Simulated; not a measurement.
# SnO2 (Cassiterite): band edges against volume

How do the gap and the masses of SnO2 (Cassiterite) follow its volume? The cell was relaxed beforehand at this level; its volume lies 1.3 % over that of the starting entry.

Main program and level: unnamed code; DFT r2SCAN, scalar-relativistic, plane waves, PAW; PAW set soft_1.

Report form: the programs' logs are mostly left out.

### Step 1. The structure

The structure is tetragonal, space group P4_2/mnm (No. 136). The conventional cell has a = 4.758 Å, b = 4.758 Å, c = 3.200 Å, α = 90.00°, β = 90.00°, γ = 90.00°. Nearest to Sn lie 6 O at 2.06 to 2.07 Å. O has 3 Sn at 2.06 to 2.07 Å nearest. Farther neighbours and most contacts between anions are not listed.

As a file:

```cif
data_structure
_symmetry_space_group_name_H-M 'P4_2/mnm'
_symmetry_Int_Tables_number 136
_cell_length_a 4.7583
_cell_length_b 4.7583
_cell_length_c 3.2000
_cell_angle_alpha 90.000
_cell_angle_beta 90.000
_cell_angle_gamma 90.000
_cell_volume 72.45
loop_
_atom_site_label
_atom_site_type_symbol
_atom_site_symmetry_multiplicity
_atom_site_Wyckoff_symbol
_atom_site_fract_x
_atom_site_fract_y
_atom_site_fract_z
_atom_site_occupancy
Sn1 Sn 2 a 0.00000 0.00000 0.00000 1
O1 O 4 f 0.30590 0.30590 0.00000 1
```

### Step 2. Tight relaxation

The runs that follow take small differences, which need a base closer to rest than an ordinary relaxation gives.

input.yaml

```yaml
crystal:
  lattice:
    - [4.7582826522, 0.0, 0.0]
    - [0.0, 4.7582826522, 0.0]
    - [0.0, 0.0, 3.2000342775]
  atoms:
    - { symbol: Sn, position: [0.0, 0.0, 0.0] }
    - { symbol: Sn, position: [0.5, 0.5, 0.5] }
    - { symbol: O, position: [0.3059045337, 0.3059045337, 0.0] }
    - { symbol: O, position: [0.1940954663, 0.8059045337, 0.5] }
    - { symbol: O, position: [0.6940954663, 0.6940954663, 0.0] }
    - { symbol: O, position: [0.8059045337, 0.1940954663, 0.5] }
kpoints:
  mp_grid: { grid: [6, 6, 8] }
hamiltonian:
  xc: r2scan
  pseudopotentials: { kind: paw, paw: { folder: soft_1 } }
scf:
  occupations: { method: fixed }
output:
  forces: true
  stress: true
  eigenvalues: true
basis:
  ecutwfc: 600.0
relax:
  adjacent_minimum: "off"
  f_tol: 0.001
  max_steps: 60
  cell: { stress_tol: 0.01 }
```

The run is started by

```bash
dft run input.yaml --threads 4 --pin off --max-ram 9216MiB --backend cpu --events-out ev --progress --plain --runs-dir out
```

Elapsed: 30 s, on 4 threads of Intel Xeon at 2.50GHz (Skylake/Cascade Lake), shared host; peak memory 0.67 GiB; 88 s of CPU time.

Little changed from the start: no atom moved by 0.005 Å and no cell edge by 0.1 %.

This step gave:

```
free energy                         : -14352.5790 eV
pressure                            : 0.002778 GPa
energy per atom                     : -2392.0965 eV
volume per atom                     : 12.08 Å³/atom
VBM k                               : 0, 0, 0
CBM k                               : 0, 0, 0
gap on the ground-state mesh        : 1.794 eV
direct gap on the ground-state mesh : 1.794 eV
```

### Step 3. Cell, V/V0 = 1

Only what the input leaves free is relaxed, among it some of the cell's degrees of freedom.

The unstrained member of the series.

input.yaml: that of step 2 with these lines changed.

```diff
@@ -18,3 +18,3 @@
 scf:
-  occupations: { method: fixed }
+  occupations: { method: gaussian, width: 0.02 }
 output:
@@ -29,2 +29,2 @@
   max_steps: 60
-  cell: { stress_tol: 0.01 }
+  cell: { stress_tol: 0.02, fix: [volume] }
```

Wall time 30 s (4 threads); peak memory 0.68 GiB.

Little changed from the start: no atom moved by 0.005 Å and no cell edge by 0.1 %.

The pressure is 0.00 GPa.

### Step 4. Band edges, V/V0 = 1

The curvature is taken from levels at small steps around each extremum, in 13 directions and at two step lengths.

input.yaml, the sections that differ from step 3:

```yaml
scf:
  occupations: { method: gaussian, width: 0.01 }
  n_extra_bands: 12
output:
  eigenvalues: true
  eigenstates:
    kpoints:
      - [0.0, 0.0, 0.0]
      - [0.006058434, 0.0, 0.0]
      - [0.0, 0.006058434, 0.0]
      - [0.0, 0.0, 0.00407441]
      - [0.00428396, 0.00428396, 0.0]
      - [0.00428396, -0.00428396, 0.0]
      - [0.00428396, 0.0, 0.002881043]
      - [0.00428396, 0.0, -0.002881043]
      [... 98 more points cut here ...]
checkpoint:
  read: start.run
  write: ck
  compress: false
  write_wavefunctions: false
  write_every: 100000
# crystal, kpoints, hamiltonian, basis: as in step 3
# relax: removed
```

Elapsed: 23 s, on 4 threads; peak memory 0.66 GiB; 84 s of CPU time.

Principal masses from central differences at 0.008 and 0.03 1/Å; none where several bands meet, where no mass tensor could be fitted or where the gap at the point is too small for a parabola. Band extrema:

```csv
band,point,k1,k2,k3,valleys in the zone,degeneracy,E - E_VBM (eV),direct gap there (eV),m1 (m_e),m2 (m_e),m3 (m_e),DOS mass of one valley (m_e),conductivity mass (m_e),non-parabolicity (1/eV)
conduction,Γ,0,0,0,1,1,1.794,1.794,0.194,0.23,0.23,0.217,0.217,-
valence,Γ,0,0,0,1,1,0,1.794,1.31,1.31,1.73,1.44,1.42,-
```

The gap is 1.794 eV.

### Step 5. Cell, V/V0 = 0.98

The volume is imposed; shape and ions relax where symmetry leaves them free.

The cell differs from the one that the last finished run ended in (a 4.758 → 4.726 Å, b 4.758 → 4.726 Å, c 3.200 → 3.179 Å).

input.yaml

```yaml
crystal:
  lattice:
    - [4.7263469071, 0.0, 0.0]
    - [0.0, 4.7263469071, 0.0]
    - [0.0, 0.0, 3.1785568903]
  atoms:
    - { symbol: Sn, position: [0.0, 0.0, 0.0] }
    - { symbol: Sn, position: [0.5, 0.5, 0.5] }
    - { symbol: O, position: [0.3059045337, 0.3059045337, 0.0] }
    - { symbol: O, position: [0.1940954663, 0.8059045337, 0.5] }
    - { symbol: O, position: [0.6940954663, 0.6940954663, 0.0] }
    - { symbol: O, position: [0.8059045337, 0.1940954663, 0.5] }
kpoints:
  mp_grid: { grid: [6, 6, 8] }
hamiltonian:
  xc: r2scan
  pseudopotentials: { kind: paw, paw: { folder: soft_1 } }
scf:
  occupations: { method: gaussian, width: 0.02 }
output:
  forces: true
  stress: true
  eigenvalues: true
basis:
  ecutwfc: 600.0
relax:
  adjacent_minimum: "off"
  f_tol: 0.001
  max_steps: 60
  cell: { stress_tol: 0.02, fix: [volume] }
```

The job ended after 55 s (4 threads; peak memory 0.69 GiB; 3.1 min of CPU time).

Step by step:

```csv
step,energy less that of the first step (eV),largest force component (eV/Å),pressure (GPa),volume (Å³)
1,0.0000,0.0520,4.57,71.00
2,-0.0009,0.0397,4.42,71.00
3,-0.0011,0.0114,4.31,71.00
4,-0.0012,0.0000,4.32,71.00
5*,-0.0012,0.0000,4.32,71.00
```

Relaxation steps marked * repeat the geometry before them on a plane-wave basis chosen anew for their cell, so energy and pressure can jump there.

The run keeps the 16 symmetry operations that it works with, so distortions that break them were not tested.

```csv
"conventional cell, symmetrised",before,after,change
a (Å),4.726,4.719,-0.2 %
b (Å),4.726,4.719,-0.2 %
c (Å),3.179,3.188,+0.3 %
volume (Å³/atom),11.83,11.83,+0.0 %
```

The relaxed structure:

```cif
data_structure
_symmetry_space_group_name_H-M 'P 1'
_symmetry_Int_Tables_number 1
_cell_length_a 4.7193
_cell_length_b 4.7193
_cell_length_c 3.1881
_cell_angle_alpha 90.000
_cell_angle_beta 90.000
_cell_angle_gamma 90.000
_cell_volume 71.00
loop_
_atom_site_label
_atom_site_type_symbol
_atom_site_fract_x
_atom_site_fract_y
_atom_site_fract_z
_atom_site_occupancy
Sn1 Sn 0.00000 0.00000 0.00000 1
Sn2 Sn 0.50000 0.50000 0.50000 1
O3 O 0.30557 0.30557 0.00000 1
O4 O 0.19443 0.80557 0.50000 1
O5 O 0.69443 0.69443 0.00000 1
O6 O 0.80557 0.19443 0.50000 1
```

The pressure is 4.32 GPa.

The cell grew by 0.0 % in volume.

### Step 6. Band edges, V/V0 = 0.98

input.yaml

```yaml
crystal:
  lattice:
    - [4.7192524729, 0.0, 0.0]
    - [0.0, 4.7192524729, 0.0]
    - [0.0, 0.0, 3.1881206984]
  atoms:
    - { symbol: Sn, position: [0.0, 0.0, 0.0] }
    - { symbol: Sn, position: [0.5, 0.5, 0.5] }
    - { symbol: O, position: [0.305568222, 0.305568222, 0.0] }
    - { symbol: O, position: [0.194431778, 0.805568222, 0.5] }
    - { symbol: O, position: [0.694431778, 0.694431778, 0.0] }
    - { symbol: O, position: [0.805568222, 0.194431778, 0.5] }
kpoints:
  mp_grid: { grid: [6, 6, 8] }
hamiltonian:
  xc: r2scan
  pseudopotentials: { kind: paw, paw: { folder: soft_1 } }
scf:
  occupations: { method: gaussian, width: 0.01 }
  n_extra_bands: 12
output:
  eigenvalues: true
  eigenstates:
    kpoints:
      - [0.0, 0.0, 0.0]
      - [0.006008739, 0.0, 0.0]
      - [0.0, 0.006008739, 0.0]
      - [0.0, 0.0, 0.004059241]
      - [0.00424882, 0.00424882, 0.0]
      - [0.00424882, -0.00424882, 0.0]
      - [0.00424882, 0.0, 0.002870317]
      - [0.00424882, 0.0, -0.002870317]
      [... 98 more points cut here ...]
basis:
  ecutwfc: 600.0
checkpoint:
  read: start.run
  write: ck
  compress: false
  write_wavefunctions: false
  write_every: 100000
```

Elapsed: 21 s, on 4 threads; peak memory 0.65 GiB; 77 s of CPU time.

Principal masses from central differences at 0.008 and 0.03 1/Å; none where several bands meet, where no mass tensor could be fitted or where the gap at the point is too small for a parabola. Band extrema:

```csv
band,point,k1,k2,k3,valleys in the zone,degeneracy,E - E_VBM (eV),direct gap there (eV),m1 (m_e),m2 (m_e),m3 (m_e),DOS mass of one valley (m_e),conductivity mass (m_e),non-parabolicity (1/eV)
conduction,Γ,0,0,0,1,1,2.02,2.02,0.202,0.24,0.24,0.227,0.226,-
valence,Γ,0,0,0,1,1,0,2.02,1.3,1.3,1.67,1.41,1.4,-
```

The gap is 2.020 eV, +225 meV against the first member of the series.

### Step 7. Cell, V/V0 = 1.02

The cell differs from the one that the last finished run ended in (a 4.719 → 4.790 Å, b 4.719 → 4.790 Å, c 3.188 → 3.221 Å).

input.yaml

```yaml
crystal:
  lattice:
    - [4.7897953762, 0.0, 0.0]
    - [0.0, 4.7897953762, 0.0]
    - [0.0, 0.0, 3.2212271751]
  atoms:
    - { symbol: Sn, position: [0.0, 0.0, 0.0] }
    - { symbol: Sn, position: [0.5, 0.5, 0.5] }
    - { symbol: O, position: [0.3059045337, 0.3059045337, 0.0] }
    - { symbol: O, position: [0.1940954663, 0.8059045337, 0.5] }
    - { symbol: O, position: [0.6940954663, 0.6940954663, 0.0] }
    - { symbol: O, position: [0.8059045337, 0.1940954663, 0.5] }
kpoints:
  mp_grid: { grid: [6, 6, 8] }
hamiltonian:
  xc: r2scan
  pseudopotentials: { kind: paw, paw: { folder: soft_1 } }
scf:
  occupations: { method: gaussian, width: 0.02 }
output:
  forces: true
  stress: true
  eigenvalues: true
basis:
  ecutwfc: 600.0
relax:
  adjacent_minimum: "off"
  f_tol: 0.001
  max_steps: 60
  cell: { stress_tol: 0.02, fix: [volume] }
```

Run time: 49 s. Hardware: 4 threads; peak memory 0.69 GiB; 2.9 min of CPU time.

The steps of the relaxation:

```csv
step,energy less that of the first step (eV),largest force component (eV/Å),pressure (GPa),volume (Å³)
1,0.0000,0.0481,-4.07,73.90
2,-0.0008,0.0419,-3.93,73.90
3,-0.0012,0.0121,-3.78,73.90
4,-0.0012,0.0000,-3.80,73.90
5*,-0.0012,0.0001,-3.80,73.90
```

Relaxation steps marked * repeat the geometry before them on a plane-wave basis chosen anew for their cell, so energy and pressure can jump there.

The run keeps the 16 symmetry operations that it works with, so distortions that break them were not tested.

```csv
"conventional cell, symmetrised",before,after,change
a (Å),4.790,4.797,+0.2 %
b (Å),4.790,4.797,+0.2 %
c (Å),3.221,3.211,-0.3 %
volume (Å³/atom),12.32,12.32,-0.0 %
```

The pressure is -3.80 GPa.

The cell shrank by 0.0 % in volume.

### Step 8. Band edges, V/V0 = 1.02

input.yaml

```yaml
crystal:
  lattice:
    - [4.7974243297, 0.0, 0.0]
    - [0.0, 4.7974243297, 0.0]
    - [0.0, 0.0, 3.2109904101]
  atoms:
    - { symbol: Sn, position: [0.0, 0.0, 0.0] }
    - { symbol: Sn, position: [0.5, 0.5, 0.5] }
    - { symbol: O, position: [0.3063155084, 0.3063155084, 0.0] }
    - { symbol: O, position: [0.1936844916, 0.8063155084, 0.5] }
    - { symbol: O, position: [0.6936844916, 0.6936844916, 0.0] }
    - { symbol: O, position: [0.8063155084, 0.1936844916, 0.5] }
kpoints:
  mp_grid: { grid: [6, 6, 8] }
hamiltonian:
  xc: r2scan
  pseudopotentials: { kind: paw, paw: { folder: soft_1 } }
scf:
  occupations: { method: gaussian, width: 0.01 }
  n_extra_bands: 12
output:
  eigenvalues: true
  eigenstates:
    kpoints:
      - [0.0, 0.0, 0.0]
      - [0.00610827, 0.0, 0.0]
      - [0.0, 0.00610827, 0.0]
      - [0.0, 0.0, 0.00408836]
      - [0.004319199, 0.004319199, 0.0]
      - [0.004319199, -0.004319199, 0.0]
      - [0.004319199, 0.0, 0.002890907]
      - [0.004319199, 0.0, -0.002890907]
      [... 98 more points cut here ...]
basis:
  ecutwfc: 600.0
checkpoint:
  read: start.run
  write: ck
  compress: false
  write_wavefunctions: false
  write_every: 100000
```

Wall time 20 s (4 threads); peak memory 0.66 GiB.

Principal masses from central differences at 0.008 and 0.03 1/Å; none where several bands meet, where no mass tensor could be fitted or where the gap at the point is too small for a parabola. Band extrema:

```csv
band,point,k1,k2,k3,valleys in the zone,degeneracy,E - E_VBM (eV),direct gap there (eV),m1 (m_e),m2 (m_e),m3 (m_e),DOS mass of one valley (m_e),conductivity mass (m_e),non-parabolicity (1/eV)
conduction,Γ,0,0,0,1,1,1.584,1.584,0.186,0.22,0.22,0.208,0.208,-
valence,Γ,0,0,0,1,1,0,1.584,1.33,1.33,1.79,1.47,1.45,-
```

The gap is 1.584 eV, -210 meV against the first member of the series.

### Step 9. Cell, V/V0 = 0.96

The cell differs from the one that the last finished run ended in (a 4.797 → 4.694 Å, b 4.797 → 4.694 Å, c 3.211 → 3.157 Å).

input.yaml

```yaml
crystal:
  lattice:
    - [4.693973652, 0.0, 0.0]
    - [0.0, 4.693973652, 0.0]
    - [0.0, 0.0, 3.1567852694]
  atoms:
    - { symbol: Sn, position: [0.0, 0.0, 0.0] }
    - { symbol: Sn, position: [0.5, 0.5, 0.5] }
    - { symbol: O, position: [0.3059045337, 0.3059045337, 0.0] }
    - { symbol: O, position: [0.1940954663, 0.8059045337, 0.5] }
    - { symbol: O, position: [0.6940954663, 0.6940954663, 0.0] }
    - { symbol: O, position: [0.8059045337, 0.1940954663, 0.5] }
kpoints:
  mp_grid: { grid: [6, 6, 8] }
hamiltonian:
  xc: r2scan
  pseudopotentials: { kind: paw, paw: { folder: soft_1 } }
scf:
  occupations: { method: gaussian, width: 0.02 }
output:
  forces: true
  stress: true
  eigenvalues: true
basis:
  ecutwfc: 600.0
relax:
  adjacent_minimum: "off"
  f_tol: 0.001
  max_steps: 60
  cell: { stress_tol: 0.02, fix: [volume] }
```

Wall time 57 s (4 threads); peak memory 0.69 GiB.

Step by step:

```csv
step,energy less that of the first step (eV),largest force component (eV/Å),pressure (GPa),volume (Å³)
1,0.0000,0.1079,9.70,69.55
2,-0.0036,0.0774,9.37,69.55
3,-0.0045,0.0213,9.17,69.55
4,-0.0046,0.0001,9.19,69.55
5*,-0.0046,0.0001,9.19,69.55
```

Relaxation steps marked * repeat the geometry before them on a plane-wave basis chosen anew for their cell, so energy and pressure can jump there.

The run keeps the 16 symmetry operations that it works with, so distortions that break them were not tested.

```csv
"conventional cell, symmetrised",before,after,change
a (Å),4.694,4.680,-0.3 %
b (Å),4.694,4.680,-0.3 %
c (Å),3.157,3.176,+0.6 %
volume (Å³/atom),11.59,11.59,+0.0 %
```

The relaxed structure:

```xyz
6
Lattice="4.6801 0.0000 0.0000 0.0000 4.6801 0.0000 0.0000 0.0000 3.1755" Properties=species:S:1:pos:R:3 pbc="T T T"
Sn    0.0000    0.0000    0.0000
Sn    2.3400    2.3400    1.5878
O     1.4288    1.4288    0.0000
O     0.9112    3.7689    1.5878
O     3.2512    3.2512    0.0000
O     3.7689    0.9112    1.5878
```

The pressure is 9.19 GPa.

The cell grew by 0.0 % in volume.

### Step 10. Band edges, V/V0 = 0.96

input.yaml

```yaml
crystal:
  lattice:
    - [4.6800927355, 0.0, 0.0]
    - [0.0, 4.6800927355, 0.0]
    - [0.0, 0.0, 3.1755387675]
  atoms:
    - { symbol: Sn, position: [0.0, 0.0, 0.0] }
    - { symbol: Sn, position: [0.5, 0.5, 0.5] }
    - { symbol: O, position: [0.3053031815, 0.3053031815, 0.0] }
    - { symbol: O, position: [0.1946968185, 0.8053031815, 0.5] }
    - { symbol: O, position: [0.6946968185, 0.6946968185, 0.0] }
    - { symbol: O, position: [0.8053031815, 0.1946968185, 0.5] }
kpoints:
  mp_grid: { grid: [6, 6, 8] }
hamiltonian:
  xc: r2scan
  pseudopotentials: { kind: paw, paw: { folder: soft_1 } }
scf:
  occupations: { method: gaussian, width: 0.01 }
  n_extra_bands: 12
output:
  eigenvalues: true
  eigenstates:
    kpoints:
      - [0.0, 0.0, 0.0]
      - [0.005958879, 0.0, 0.0]
      - [0.0, 0.005958879, 0.0]
      - [0.0, 0.0, 0.004043222]
      - [0.004213564, 0.004213564, 0.0]
      - [0.004213564, -0.004213564, 0.0]
      - [0.004213564, 0.0, 0.002858989]
      - [0.004213564, 0.0, -0.002858989]
      [... 98 more points cut here ...]
basis:
  ecutwfc: 600.0
checkpoint:
  read: start.run
  write: ck
  compress: false
  write_wavefunctions: false
  write_every: 100000
```

Run time: 23 s. Hardware: 4 threads; peak memory 0.65 GiB; 79 s of CPU time.

Principal masses from central differences at 0.008 and 0.03 1/Å; none where several bands meet, where no mass tensor could be fitted or where the gap at the point is too small for a parabola. Band extrema:

```csv
band,point,k1,k2,k3,valleys in the zone,degeneracy,E - E_VBM (eV),direct gap there (eV),m1 (m_e),m2 (m_e),m3 (m_e),DOS mass of one valley (m_e),conductivity mass (m_e),non-parabolicity (1/eV)
conduction,Γ,0,0,0,1,1,2.26,2.26,0.211,0.25,0.25,0.236,0.235,-
valence,Γ,0,0,0,1,1,0,2.26,1.28,1.28,1.61,1.38,1.38,-
```

The gap is 2.260 eV, +465 meV against the first member of the series.

### Step 11. Cell, V/V0 = 1.04

The cell differs from the one that the last finished run ended in (a 4.680 → 4.821 Å, b 4.680 → 4.821 Å, c 3.176 → 3.242 Å).

input.yaml

```yaml
crystal:
  lattice:
    - [4.8208988151, 0.0, 0.0]
    - [0.0, 4.8208988151, 0.0]
    - [0.0, 0.0, 3.2421448208]
  atoms:
    - { symbol: Sn, position: [0.0, 0.0, 0.0] }
    - { symbol: Sn, position: [0.5, 0.5, 0.5] }
    - { symbol: O, position: [0.3059045337, 0.3059045337, 0.0] }
    - { symbol: O, position: [0.1940954663, 0.8059045337, 0.5] }
    - { symbol: O, position: [0.6940954663, 0.6940954663, 0.0] }
    - { symbol: O, position: [0.8059045337, 0.1940954663, 0.5] }
kpoints:
  mp_grid: { grid: [6, 6, 8] }
hamiltonian:
  xc: r2scan
  pseudopotentials: { kind: paw, paw: { folder: soft_1 } }
scf:
  occupations: { method: gaussian, width: 0.02 }
output:
  forces: true
  stress: true
  eigenvalues: true
basis:
  ecutwfc: 600.0
relax:
  adjacent_minimum: "off"
  f_tol: 0.001
  max_steps: 60
  cell: { stress_tol: 0.02, fix: [volume] }
```

It took 56 s on 4 threads; peak memory 0.69 GiB.

The pressure is -7.15 GPa.

(Part 1 of 2 ends here.)

[Launcher and loader lines and one remark on files are left out of these logs.]

[Logs are printed without paths, hosts, clocks, repeated set-up lines and the standing remarks that a program may print on its own settings, such as how far it seeks lower states.]

[Hosts, paths, dates, database ids (printed as entryN), source tags and the programs' standing remarks are cut or masked in the printed files.]
